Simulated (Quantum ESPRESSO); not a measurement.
# BP (F-43m): potentials for phonons, part 2 of 3

Wanted: the same phonon run on BP (F-43m) at several levels.

Quantum ESPRESSO 7.5; DFT LDA, scalar-relativistic, plane waves, PseudoDojo norm-conserving pseudopotentials.

So far. Step 2 (A probe with smearing): A gap of 1.3 eV opens on this mesh, so the crystal is taken as an insulator; the start stands at -5.6 GPa. Step 4 (Self-consistent run for the response): The cell stands at -0.033 GPa, close enough for phonons.

## Step 5: Zone-centre response

At q = 0 one unit cell holds all displacements; symmetry groups them into irreducible representations that are solved one by one. The response to a field gives ε∞ and the Born charges, which polar modes need.

ph.in reads:

```
phonons
 &inputph
    prefix='x',
    outdir='./tmp',
    fildyn='g.dyn',
    tr2_ph=1.0d-18,
    epsil=.true.,
 /
0.000000000000 0.000000000000 0.000000000000
```

Launch:

```bash
$ OMP_NUM_THREADS=1 mpirun -n 4 ph.x -nk 4 -in ph.in > ph.out
```

Output:

```text
[banners, grids, parts of the stress and lines that vanish by symmetry left out]
[banner, memory and clock lines left out]
Program PHONON v.7.5

     ./tmp/x.save/

     IMPORTANT: XC functional enforced from input :
     Exchange-correlation= PW
                           (   1   4   0   0   0   0   0)
     Any further DFT definition will be discarded
     Please, verify this is what you really want

     G-vector sticks info

     Reading collected, re-writing distributed wavefunctions in ./tmp/

     Number and degeneracy of irreps per q-point
       N         xq(1)         xq(2)         xq(3)   N irreps
       1   0.000000000   0.000000000   0.000000000       2
        3   3

     Calculation of q =    0.0000000   0.0000000   0.0000000

     phonons

     bravais-lattice index     =            0
     lattice parameter (alat)  =       5.9945  a.u.
     unit-cell volume          =     152.3174 (a.u.)^3
     number of atoms/cell      =            2
     number of atomic types    =            2
     kinetic-energy cut-off    =      68.0000  Ry
     charge density cut-off    =     272.0000  Ry
     convergence threshold     =      1.0E-18
     beta                      =       0.7000
     number of iterations used =            4
     Exchange-correlation= PW
                           (   1   4   0   0   0   0   0)

     celldm(1)=    5.99453  celldm(2)=    0.00000  celldm(3)=    0.00000
     celldm(4)=    0.00000  celldm(5)=    0.00000  celldm(6)=    0.00000

     crystal axes: (cart. coord. in units of alat)
               a(1) = (  0.0000  0.7071  0.7071 )
               a(2) = (  0.7071  0.0000  0.7071 )
               a(3) = (  0.7071  0.7071  0.0000 )

     reciprocal axes: (cart. coord. in units 2 pi/alat)
               b(1) = ( -0.7071  0.7071  0.7071 )
               b(2) = (  0.7071 -0.7071  0.7071 )
               b(3) = (  0.7071  0.7071 -0.7071 )

     Atoms inside the unit cell:

     Cartesian axes

     site n.  atom      mass           positions (alat units)
        1  B      10.8100   tau(    1) = (    0.00000    0.00000    0.00000  )
        2  P      30.9738   tau(    2) = (    0.35355    0.35355    0.35355  )

     Computing dynamical matrix for
                    q = (   0.0000000   0.0000000   0.0000000 )

     25 Sym.Ops. (with q -> -q+G )

     G cutoff =  247.5819  (  11575 G-vectors)     FFT grid: ( 32, 32, 32)
     number of k points=    29
                       cart. coord. in units 2pi/alat
        k(    1) = (   0.0000000   0.0000000   0.0000000), wk =   0.0039062
        k(    2) = (   0.0883883   0.0883883  -0.0883883), wk =   0.0312500
        k(    3) = (   0.1767767   0.1767767  -0.1767767), wk =   0.0312500
        [... further k-points left out ...]

     PseudoPot. # 1 for B  read from file:
     ./pseudo/B.upf
     Pseudo is Norm-conserving + core correction, Zval =  3.0
     Using radial grid of 1498 points,  4 beta functions with:
                l(1) =   0
                l(2) =   0
                l(3) =   1
                l(4) =   1

     PseudoPot. # 2 for P  read from file:
     ./pseudo/P.upf
     Pseudo is Norm-conserving + core correction, Zval =  5.0
     Using radial grid of 1298 points,  6 beta functions with:
                l(1) =   0
                l(2) =   0
                l(3) =   1
                l(4) =   1
                l(5) =   2
                l(6) =   2

     Mode symmetry, T_d (-43m)  point group:

     Electric field:
     Dielectric constant
     Born effective charges as d Force / d E

     Atomic displacements:
     There are    2 irreducible representations

     Representation     1      3 modes -  To be done

     Representation     2      3 modes -  To be done

     Alpha used in Ewald sum =   2.8000

     Electric Fields Calculation

      iter #   1   av.it.:   6.8
      thresh= 1.000E-02 alpha_mix =  0.700 |ddv_scf|^2 =  1.658E-07

      iter #   2   av.it.:  11.4
      thresh= 4.071E-05 alpha_mix =  0.700 |ddv_scf|^2 =  3.063E-09

      iter #   3   av.it.:  11.5
      thresh= 5.534E-06 alpha_mix =  0.700 |ddv_scf|^2 =  7.025E-11

      iter #   4   av.it.:  11.7
      thresh= 8.381E-07 alpha_mix =  0.700 |ddv_scf|^2 =  3.411E-13

      iter #   5   av.it.:  11.0
      thresh= 5.840E-08 alpha_mix =  0.700 |ddv_scf|^2 =  1.683E-14

      iter #   6   av.it.:  11.0
      thresh= 1.297E-08 alpha_mix =  0.700 |ddv_scf|^2 =  6.829E-17

      iter #   7   av.it.:  11.3
      thresh= 8.264E-10 alpha_mix =  0.700 |ddv_scf|^2 =  1.510E-18

      iter #   8   av.it.:  11.5
      thresh= 1.229E-10 alpha_mix =  0.700 |ddv_scf|^2 =  4.279E-21

     End of electric fields calculation

          Dielectric constant in cartesian axis

          (       9.461108066       0.000000000      -0.000000000 )
          (       0.000000000       9.461108066       0.000000000 )
          (      -0.000000000       0.000000000       9.461108066 )

          Effective charges (d Force / dE) in cartesian axis without acoustic sum rule applied (asr)

           atom    1  B     Mean Z*:       -0.67883
      Ex  (       -0.67883       -0.00000       -0.00000 )
      Ey  (       -0.00000       -0.67883        0.00000 )
      Ez  (       -0.00000        0.00000       -0.67883 )
           atom    2  P     Mean Z*:        0.60568
      Ex  (        0.60568        0.00000       -0.00000 )
      Ey  (        0.00000        0.60568        0.00000 )
      Ez  (        0.00000       -0.00000        0.60568 )

          Effective charges Sum: Mean:       -0.07315
             -0.07315        0.00000       -0.00000
              0.00000       -0.07315        0.00000
             -0.00000        0.00000       -0.07315

          Effective charges (d Force / dE) in cartesian axis with asr applied:
           atom    1  B     Mean Z*:       -0.64226
      E*x (       -0.64226       -0.00000       -0.00000 )
      E*y (       -0.00000       -0.64226        0.00000 )
      E*z (       -0.00000        0.00000       -0.64226 )
           atom    2  P     Mean Z*:        0.64226
      E*x (        0.64226        0.00000        0.00000 )
      E*y (        0.00000        0.64226       -0.00000 )
      E*z (        0.00000       -0.00000        0.64226 )

     Representation #   1 modes #   1   2   3

     Self-consistent Calculation

      iter #   1   av.it.:   6.6
      thresh= 1.000E-02 alpha_mix =  0.700 |ddv_scf|^2 =  5.894E-08

      iter #   2   av.it.:  11.5
      thresh= 2.428E-05 alpha_mix =  0.700 |ddv_scf|^2 =  1.345E-09

      iter #   3   av.it.:  11.5
      thresh= 3.667E-06 alpha_mix =  0.700 |ddv_scf|^2 =  8.614E-11

      iter #   4   av.it.:  11.3
      thresh= 9.281E-07 alpha_mix =  0.700 |ddv_scf|^2 =  2.182E-13

      iter #   5   av.it.:  11.4
      thresh= 4.671E-08 alpha_mix =  0.700 |ddv_scf|^2 =  8.075E-15

      iter #   6   av.it.:  11.9
      thresh= 8.986E-09 alpha_mix =  0.700 |ddv_scf|^2 =  1.987E-17

      iter #   7   av.it.:  11.7
      thresh= 4.458E-10 alpha_mix =  0.700 |ddv_scf|^2 =  8.327E-19

     End of self-consistent calculation

     Convergence has been achieved

     Representation #   2 modes #   4   5   6

     Self-consistent Calculation

      iter #   1   av.it.:   6.9
      thresh= 1.000E-02 alpha_mix =  0.700 |ddv_scf|^2 =  5.949E-08

      iter #   2   av.it.:  11.8
      thresh= 2.439E-05 alpha_mix =  0.700 |ddv_scf|^2 =  2.360E-10

      iter #   3   av.it.:  11.7
      thresh= 1.536E-06 alpha_mix =  0.700 |ddv_scf|^2 =  1.430E-11

      iter #   4   av.it.:  11.8
      thresh= 3.782E-07 alpha_mix =  0.700 |ddv_scf|^2 =  9.799E-14

      iter #   5   av.it.:  11.7
      thresh= 3.130E-08 alpha_mix =  0.700 |ddv_scf|^2 =  2.388E-15

      iter #   6   av.it.:  12.0
      thresh= 4.886E-09 alpha_mix =  0.700 |ddv_scf|^2 =  1.007E-17

      iter #   7   av.it.:  11.6
      thresh= 3.174E-10 alpha_mix =  0.700 |ddv_scf|^2 =  3.923E-19

     End of self-consistent calculation

     Convergence has been achieved

     Number of q in the star =    1
     List of q in the star:
          1   0.000000000   0.000000000   0.000000000

          Dielectric constant in cartesian axis

          (       9.461108066       0.000000000      -0.000000000 )
          (       0.000000000       9.461108066       0.000000000 )
          (      -0.000000000       0.000000000       9.461108066 )

          Effective charges (d Force / dE) in cartesian axis without acoustic sum rule applied (asr)

           atom    1  B     Mean Z*:       -0.67883
      Ex  (       -0.67883       -0.00000       -0.00000 )
      Ey  (       -0.00000       -0.67883        0.00000 )
      Ez  (       -0.00000        0.00000       -0.67883 )
           atom    2  P     Mean Z*:        0.60568
      Ex  (        0.60568        0.00000       -0.00000 )
      Ey  (        0.00000        0.60568        0.00000 )
      Ez  (        0.00000       -0.00000        0.60568 )

          Effective charges Sum: Mean:       -0.07315
             -0.07315        0.00000       -0.00000
              0.00000       -0.07315        0.00000
             -0.00000        0.00000       -0.07315

          Effective charges (d Force / dE) in cartesian axis with asr applied:
           atom    1  B     Mean Z*:       -0.64226
      E*x (       -0.64226       -0.00000       -0.00000 )
      E*y (       -0.00000       -0.64226        0.00000 )
      E*z (       -0.00000        0.00000       -0.64226 )
           atom    2  P     Mean Z*:        0.64226
      E*x (        0.64226        0.00000        0.00000 )
      E*y (        0.00000        0.64226       -0.00000 )
      E*z (        0.00000       -0.00000        0.64226 )

     Diagonalizing the dynamical matrix

     q = (    0.000000000   0.000000000   0.000000000 )

 **************************************************************************
     freq (    1) =      -0.011394 [THz] =      -0.380058 [cm-1]
     freq (    2) =      -0.011394 [THz] =      -0.380058 [cm-1]
     freq (    3) =      -0.011394 [THz] =      -0.380058 [cm-1]
     freq (    4) =      24.644888 [THz] =     822.064992 [cm-1]
     freq (    5) =      24.644888 [THz] =     822.064992 [cm-1]
     freq (    6) =      24.644888 [THz] =     822.064992 [cm-1]
 **************************************************************************

     Mode symmetry, T_d (-43m)  point group:

     freq (   1-   3) =         -0.4  [cm-1]   --> T_2  G_15 P_4   I+R
     freq (   4-   6) =        822.1  [cm-1]   --> T_2  G_15 P_4   I+R
```

Wall time 11 s (4 MPI ranks of Intel Xeon 6975P-C (Granite Rapids), shared host); 42 s of CPU time.

This step gave:

```
miss of the charge sum rule                                       : 0.07315 e
largest acoustic frequency at the zone centre before the sum rule : -0.38 cm⁻¹
highest optical zone-centre mode (no LO-TO term)                  : 822.1 cm⁻¹
lowest optical zone-centre mode                                   : 822.1 cm⁻¹
mean high-frequency dielectric constant                           : 9.461
largest Born charge in size (third of the trace)                  : 0.6788 e
```

Born charge (rows field, columns displacement), before the sum rule (e), principal values of the symmetric part by kind of site:

```
atom  atoms with these values      low   middle     high     mean
  B1                        1  -0.6788  -0.6788  -0.6788  -0.6788
  P2                        1   0.6057   0.6057   0.6057   0.6057
```

In full for B1:

```
-0.6788  0.0000  0.0000
 0.0000 -0.6788  0.0000
 0.0000  0.0000 -0.6788
```

High-frequency dielectric tensor:

```
9.46 0.00 0.00
0.00 9.46 0.00
0.00 0.00 9.46
```

The acoustic modes at Γ come out as far as 0.4 cm⁻¹ from zero, where they should vanish, a small numerical error; the Born charges miss their sum rule by 0.073 e, too much: mesh or cutoff is short for the field response.

## Step 6: Zone-centre analysis

A rigid shift of the crystal must cost nothing, but grids and finite bases break this; the acoustic sum rule is imposed before the matrix is diagonalised again. With Born charges the intensities follow, and the static dielectric tensor.

dynmat.in reads:

```
 &input
    fildyn='g.dyn',
    asr='simple',
    fileig='dynmat.eig',
    lperm=.true.,
 /
```

Launch:

```bash
$ dynmat.x -in dynmat.in > dynmat.out
```

Output:

```text
[banner, memory and clock lines left out]
Program DYNMAT v.7.5

     Reading Dynamical Matrix from file g.dyn
     ...Force constants read
     ...epsilon and Z* read
     A direction for q was not specified:TO-LO splitting will be absent

     Polarizability (A^3 units)
     multiply by 0.261755 for Clausius-Mossotti correction
        15.197438    0.000000   -0.000000
         0.000000   15.197438    0.000000
        -0.000000    0.000000   15.197438

     IR activities are in (D/A)^2/amu units

# mode   [cm-1]    [THz]      IR
    1      0.00    0.0000    0.0000
    2      0.00    0.0000    0.0000
    3      0.00    0.0000    0.0000
    4    822.07   24.6449    1.1876
    5    822.07   24.6449    1.1876
    6    822.07   24.6449    1.1876

Electronic dielectric permittivity tensor (relative, adimensional)
         9.461108    0.000000   -0.000000
         0.000000    9.461108    0.000000
        -0.000000    0.000000    9.461108

 ... with zone-center polar mode contributions
         9.627168    0.000000    0.000000
         0.000000    9.627168    0.000000
         0.000000    0.000000    9.627168
```

The job ended after 0.73 s (1 thread).

This step gave:

- mean static dielectric constant: 9.627

Unit eigenvectors of the mass-weighted matrix after the sum rule; no LO-TO term. The modes at Γ (shares of kinetic energy by element, %):

```csv
mode,frequency (cm⁻¹),symmetry,B %,P %
1,0.0,acoustic,26,74
2,0.0,acoustic,26,74
3,0.0,acoustic,26,74
4,822.1,T2,74,26
5,822.1,T2,74,26
6,822.1,T2,74,26
```

Displacements in mode 5 (822.1 cm⁻¹), the largest set to 1:
```
B1   0.00  0.00  1.00
P2   0.00  0.00 -0.35
```

Degenerate modes summed, no LO-TO term. Lines of the infrared spectrum (strongest = 100):

```csv
position (cm⁻¹),lines merged,label,"IR intensity, relative"
822,3,T2,100
```

Static dielectric tensor (ions relaxed, fixed cell):

```
9.63 0.00 0.00
0.00 9.63 0.00
0.00 0.00 9.63
```

The rule moves no optical mode by more than 0.1 cm⁻¹.

## Step 7: Modes along a direction of q (1 0 0)

A longitudinal polar mode sets up a macroscopic field that stiffens it; the term hangs on the direction from which q goes to zero.

dynmat.in reads:

```
 &input
    fildyn='g.dyn',
    asr='simple',
    fileig='dynmat.eig',
    q(1)=1.0,
    q(2)=0.0,
    q(3)=0.0,
 /
```

Launch:

```bash
$ dynmat.x -in dynmat.in > dynmat.out
```

Output:

```text
[banner, memory and clock lines left out]
Program DYNMAT v.7.5

     Reading Dynamical Matrix from file g.dyn
     ...Force constants read
     ...epsilon and Z* read

     Polarizability (A^3 units)
     multiply by 0.261755 for Clausius-Mossotti correction
        15.197438    0.000000   -0.000000
         0.000000   15.197438    0.000000
        -0.000000    0.000000   15.197438

     IR activities are in (D/A)^2/amu units

# mode   [cm-1]    [THz]      IR
    1      0.00    0.0000    0.0000
    2      0.00    0.0000    0.0000
    3      0.00    0.0000    0.0000
    4    822.07   24.6449    1.1876
    5    822.07   24.6449    1.1876
    6    829.25   24.8602    1.1876
```

Elapsed: 0.72 s, on 1 thread.

Numbers from this step:

```
highest mode moved by the LO-TO term : 829.2 cm⁻¹
```

Zone-centre frequencies as printed; negative means imaginary. Modes:

```csv
mode,frequency (cm⁻¹)
1,0
2,0
3,0
4,822.1
5,822.1
6,829.2
```

The field moves one mode, from 822 to 829 cm⁻¹; the others stay.

## Step 8: Relaxation, LDA, GBRV ultrasoft

Each level has its own equilibrium cell, and frequencies belong to that cell.

The potential files change with the level, under the same file names as before.

This step: DFT LDA, scalar-relativistic, plane waves, GBRV ultrasoft pseudopotentials (Quantum ESPRESSO 7.5).

relax.in reads:

```
 &control
    calculation='vc-relax',
    prefix='x',
    outdir='./tmp',
    pseudo_dir='./pseudo',
    tprnfor=.true.,
    tstress=.true.,
    forc_conv_thr=2.0d-05,
    etot_conv_thr=1.0d-07,
    nstep=40,
 /
 &system
    ibrav=0,
    nat=2,
    ntyp=2,
    ecutwfc=40.0,
    ecutrho=240.0,
    occupations='fixed',
    nbnd=6,
 /
 &electrons
    conv_thr=1.0d-11,
    mixing_beta=0.7,
    electron_maxstep=100,
 /
 &ions
 /
 &cell
    press_conv_thr=0.2,
 /
ATOMIC_SPECIES
 B      10.8100  B.upf
 P      30.9738  P.upf
CELL_PARAMETERS angstrom
     0.000000000    2.243060552    2.243060552
     2.243060552    0.000000000    2.243060552
     2.243060552    2.243060552    0.000000000
ATOMIC_POSITIONS crystal
 B      0.000000000   0.000000000   0.000000000
 P      0.250000000   0.250000000   0.250000000
K_POINTS automatic
 10 10 10 0 0 0
```

Launch:

```bash
$ OMP_NUM_THREADS=1 mpirun -n 4 pw.x -nk 4 -in relax.in > relax.out
```

Output:

```text
[banners, grids, parts of the stress and lines that vanish by symmetry left out]
[banner, memory and clock lines left out]
Program PWSCF v.7.5

[...]
kinetic-energy cutoff     =      40.0000  Ry
     charge density cutoff     =     240.0000  Ry
     scf convergence threshold =      1.0E-11
[...]
energy convergence thresh.=      1.0E-07
     force convergence thresh. =      2.0E-05
     press convergence thresh. =      2.0E-01
     Exchange-correlation=  SLA  PZ   NOGX NOGC
                           (   1   1   0   0   0   0   0)
[...]
24 Sym. Ops. (no inversion) found
[...]
number of k points=    47
[...]
End of self-consistent calculation
[...]
highest occupied, lowest unoccupied level (ev):     9.4853   10.6303
!    total energy              =     -22.01037545 Ry
[...]
convergence has been achieved in  13 iterations
[...]
scf convergence threshold =      1.0E-13
[...]
press convergence thresh. =      2.0E-01
     Exchange-correlation=  SLA  PZ   NOGX NOGC
                           (   1   1   0   0   0   0   0)
[...]
24 Sym. Ops. (no inversion) found
[...]
number of k points=    47
[...]
c_bands:  1 eigenvalues not converged
     c_bands:  1 eigenvalues not converged
     c_bands:  1 eigenvalues not converged
[...]
End of self-consistent calculation
[...]
highest occupied, lowest unoccupied level (ev):     9.4204   10.5709
!    total energy              =     -22.01039771 Ry
[...]
convergence has been achieved in  12 iterations
[...]
atom    1 type  1   force =     0.00000000    0.00000000    0.00000000
     atom    2 type  2   force =    -0.00000000   -0.00000000    0.00000000
     Total force =     0.000000     Total SCF correction =     0.000000
[...]
total   stress  (Ry/bohr**3)                   (kbar)     P=        0.02
[...]
XML data file, charge density, pseudopotentials, collected wavefunctions
```

Elapsed: 4.9 s, on 4 MPI ranks; 19 s of CPU time.

Relaxation path:

```
step  energy less that of the first step (eV)  largest force (eV/Å)  pressure (GPa)  volume (Å³)
   1                                   0.0000                0.0000            0.83        22.57
   2                                  -0.0003                0.0000            0.08        22.67
   3                                  -0.0003                0.0000            0.00        22.68
   4                                  -0.0003                0.0000            0.00        22.68
   5                                  -0.0003                0.0000            0.00        22.68
```

```
conventional cell, symmetrised  before  after  change
                         a (Å)   4.486  4.493  +0.2 %
                         b (Å)   4.486  4.493  +0.2 %
                         c (Å)   4.486  4.493  +0.2 %
              volume (Å³/atom)   11.29  11.34  +0.5 %
```

The relaxed structure:

```xyz
2
Lattice="0.0000 2.2466 2.2466 2.2466 0.0000 2.2466 2.2466 2.2466 0.0000" Properties=species:S:1:pos:R:3 pbc="T T T"
B     0.0000    0.0000    0.0000
P     1.1233    1.1233    1.1233
```

Numbers from this step:

```
volume per atom   : 11.34 Å³
pressure          : 0.002 GPa
gap on the k-mesh : 1.150 eV
```

The volume changes by +0.5 % from the cell with which this run began.

(Continued in part 3 of 3.)

[Host names and launcher messages were left out of these logs when they were recorded.]

[Logs are printed without paths, hosts, clocks, repeated set-up lines and the standing remarks that a program may print on its own settings, such as how far it seeks lower states.]

[Hosts, paths, dates, database ids (printed as entryN), source tags and the programs' standing remarks are cut or masked in the printed files.]
